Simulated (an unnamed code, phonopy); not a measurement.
## AlAs: static energy against volume, fitted and tested on a withheld row

System: AlAs, 1 Al and 1 As in the cell, space group F-43m. From the study “AlAs (F-43m): phonons against volume”.

Method: DFT LDA, scalar-relativistic, plane waves, PAW (unnamed code). Settings shared by all rows: cutoff 420 eV. The log warns that the k-mesh is coarse for the response calculation and asks for a check on a denser one.

The table, with one value held back:

```
volume (Å³/atom)  static energy (meV/atom)
          21.627                      4.99
          21.961                      1.21
          22.296                      0.00
           22.63                      1.15
          22.965                      4.49
          23.411                         ?
```

Fit the rows given and predict the static energy at volume = 23.411 Å³/atom.

**Law.** Energy against volume follows the Birch–Murnaghan form, which is a polynomial in the Eulerian strain: second order (which fixes B′ at 4), a parabola in t = (V/22.63)^(−2/3) − 1. In symbols, E = c0 + c1 t + c2 t², with static energy in meV/atom.

**Fit.** Least squares on 5 rows gives c0 = 1.1438, c1 = -230.578 and c2 = 11595.5.

```
volume (Å³/atom)           t  computed     fit  computed − fit
          21.627    0.030684      4.99   4.986           0.004
          21.961    0.020207      1.21   1.219          -0.009
          22.296   0.0099621      0.00  -0.002           0.002
           22.63           0      1.15   1.144           0.006
          22.965  -0.0097487      4.49   4.494          -0.004
```

The slope vanishes at t = 0.009943, so the minimum lies at V = 22.63 × (1 + t)^(−3/2) = 22.3 Å³/atom. There B = V d²E/dV² = (4/9)(1 + t)² (d²E/dt²) / V = 75.5 GPa.

**Prediction.** At volume = 23.411 Å³/atom, t = -0.022366, so the law predicts 12.101 meV/atom. The computed value is 12.07 meV/atom, 0.031 below the prediction. The row lies beyond the fitted rows, so this is an extrapolation. The miss is 5.5 times the rms residual of the fit, 0.006.

Measured cost of this study's runs, whether or not they are used above (unnamed code, LDA, AlAs, 2 atoms, cutoff 420 eV), all on 4 threads of Arm Neoverse V1, shared host:

| run | k-mesh | q-mesh | runs | wall time |
| --- | --- | --- | --- | --- |
| SCF | 6×6×6 | – | 1 | 0.99 s |
| cell relaxation | 8×8×8 | – | 2 | 1.9 to 2.5 s each |
| DFPT phonons | 8×8×8 | 4×4×4 | 6 | 81 to 84 s each |
| SCF | 8×8×8 | – | 5 | 0.62 to 1.1 s each |

[Logs are printed without paths, hosts, clocks, repeated set-up lines and the standing remarks that a program may print on its own settings, such as how far it seeks lower states.]

[Hosts, paths, dates, database ids (printed as entryN), source tags and the programs' standing remarks are cut or masked in the printed files.]

[A step with changed settings may run another functional than the one named; its input shows which.]
